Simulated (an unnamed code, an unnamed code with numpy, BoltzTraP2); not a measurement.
# CuI: Seebeck coefficient, 300 K against p-type doping, fitted and tested on a withheld row

System: CuI, 2 Cu and 2 I in the cell, space group Cmcm. Cell as run: a = 4.808, b = 4.808, c = 4.257 Å, angles 90.0, 90.0, 92.3°, 4 atoms. From the study “CuI: band edges, effective masses and transport”.

Method: DFT LDA, scalar-relativistic, plane waves, PAW (unnamed code). Settings shared by all rows: cutoff 420 eV. Semilocal functionals usually give gaps that are too small, and light masses that are too light along with them. Spin–orbit coupling is left out, which can shift and split bands of the heavier elements.

Boltzmann transport in rigid bands with a constant relaxation time, without phonon drag. Mean of the diagonal.

Computed values, one withheld:

| p-type doping (cm⁻³) | Seebeck coefficient, 300 K (μV/K) |
| --- | --- |
| 1.000e17 | 632.4 |
| 1.000e18 | ? |
| 3.000e18 | 341.5 |
| 1.000e19 | 242.8 |
| 3.000e19 | 160.7 |
| 1.000e20 | 89.8 |
| 3.000e20 | 50.4 |
| 1.000e21 | 24.8 |

Q: What Seebeck coefficient, 300 K should the row at p-type doping = 1.000e18 cm⁻³ hold? Fit a suitable law to the other rows.

**Law.** For a non-degenerate semiconductor the Seebeck coefficient moves by (k/e) ln 10 = 198 μV/K for each decade of carriers, a straight line in log10 n. Only rows with |S| over 200 μV/K (a picked bound, near the onset of degeneracy) and past any maximum of |S| are used. In symbols, S = c0 + c1 log10 n, with Seebeck coefficient, 300 K in μV/K.

**Fit.** Least squares on 3 rows: the means are 18.159 for log10 n and 405.567 for the value; the sums about the means are Sxx = 2.15169 and Sxy = -420.16. So c1 = Sxy/Sxx = -195.27 and c0 = 405.567 − c1 × 18.159 = 3951.48.

```csv
p-type doping (cm⁻³),log10 n,computed,fit,computed − fit
1.000e17,17,632.4,631.89,0.51
3.000e18,18.477,341.5,343.48,-1.98
1.000e19,19,242.8,241.35,1.45
```

The slope is -195 μV/K a decade, 98 % of the non-degenerate 198.

**Prediction.** At p-type doping = 1.000e18 cm⁻³, log10 n = 18, so the law predicts 436.62 μV/K. The computed value is 434.6 μV/K, 2.02 below the prediction (0.5 % of it). The row lies between fitted rows, so this is an interpolation.

Wall times in the study that this comes from, which may hold more runs than are used here (unnamed code, LDA, CuI, 4 atoms, cutoff 420 eV), all on 2 threads of AMD EPYC 9R45 (Zen 5), shared host:

| run | k-mesh | dense mesh | runs | wall time |
| --- | --- | --- | --- | --- |
| SCF | 4×4×4 | – | 1 | 1.1 s |
| cell relaxation | 6×6×6 | – | 3 | 4.1 to 19 s each |
| SCF | 6×6×6 | – | 1 | 1.7 s |
| SCF, dense-mesh levels and bands, from a saved state | 6×6×6 | 12×12×14 | 1 | 9.9 s |
| SCF and states at listed k-points, from a saved state | 6×6×6 | – | 3 | 2 to 6.1 s each |

[Launcher and loader lines and one remark on files are left out of these logs.]

[Logs are printed without paths, hosts, clocks, repeated set-up lines and the standing remarks that a program may print on its own settings, such as how far it seeks lower states.]

[Hosts, paths, dates, database ids (printed as entryN), source tags and the programs' standing remarks are cut or masked in the printed files.]
